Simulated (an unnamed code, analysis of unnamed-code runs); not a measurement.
# Calculated records

ΔSCF for V_B in BN (P6_3/mmc). The cell holds 95 atoms: 47 B and 48 N. Cell: a = 8.674 Å, b = 8.674 Å, c = 13.322 Å, α = 90.0°, β = 90.0°, γ = 120.0°. It derives from BN (space group P6_3/mmc). Nearest the centre at fractional (0.500, 0.667, 0.375): N82 at 1.51 Å, N81 at 1.52 Å, N36 at 1.54 Å, B53 at 2.48 Å, B77 at 2.48 Å, B30 at 2.48 Å, B76 at 2.49 Å, B29 at 2.49 Å. The cell carries charge −1. The calculation used plane-wave PAW DFT, PBE; Delta-SCF with one electron moved between two levels, relaxation of all atoms (and 4 further levels or steps) in the unnamed code and analysis of the unnamed code runs 0.2.0, with cutoff 420 eV, 1×1×1 k-mesh, smearing width 0.01 eV, transition between two localised levels, KS gap 1.4951 eV, participation (8.72214, 3.79635), cell from the host's, relaxed in a run of its own in one of its runs. The zero-phonon energy (PBE) is 1.43 eV and the vertical absorption is 1.49 eV. The vertical emission is 1.36 eV, the Stokes shift is 0.13 eV and the ΔQ is 1.65 amu½ Å. The Huang–Rhys factor on the line (ground state) is 4.8 and the phonon energy of the effective mode is 16 meV. The radiative lifetime is 10912 ns and the zero-phonon line (PBE), computed and measured is 1.431 and 1.604 eV. It took 19 runs, 4.7 min in all on 4 threads of Intel Xeon Platinum 8488C (Sapphire Rapids), shared host (the runs of this entry). V_B at charge −1 has its zero-phonon energy at 1.43 eV under PBE, with vertical energies of 1.49 eV up and 1.36 eV down. From the lower to the upper state's minimum the largest moves are about 0.28 Å, by N36, 1.5 Å from the defect's centre. The cell carries charge −1 in a uniform background. The run is spin-polarised, with a total moment of 2.00 μB a cell (absolute 2.15). One k-point samples the zone, so gaps and level spacings can miss the band edges. The program's warnings: band table not solved further and moment headroom below auto. One parabola misses the points of the upper curve by much, through anharmonicity or a point on another state, so phonon energy and S are rough. Against the measured 1.604 eV (arxiv:2202.10980), the computed zero-phonon line (PBE) is 1.431 eV: 0.173 eV too low (11 %). What this leaves open: sampling at the zone centre alone can move energies of charged and open-shell states by tenths of an eV or more in cells of this size; the images are only 8.7 Å apart; PBE makes the gap too small and tends to spread out bound carriers.

[Hosts, paths, dates, database ids (printed as entryN), source tags and the programs' standing remarks are cut or masked in the printed files.]
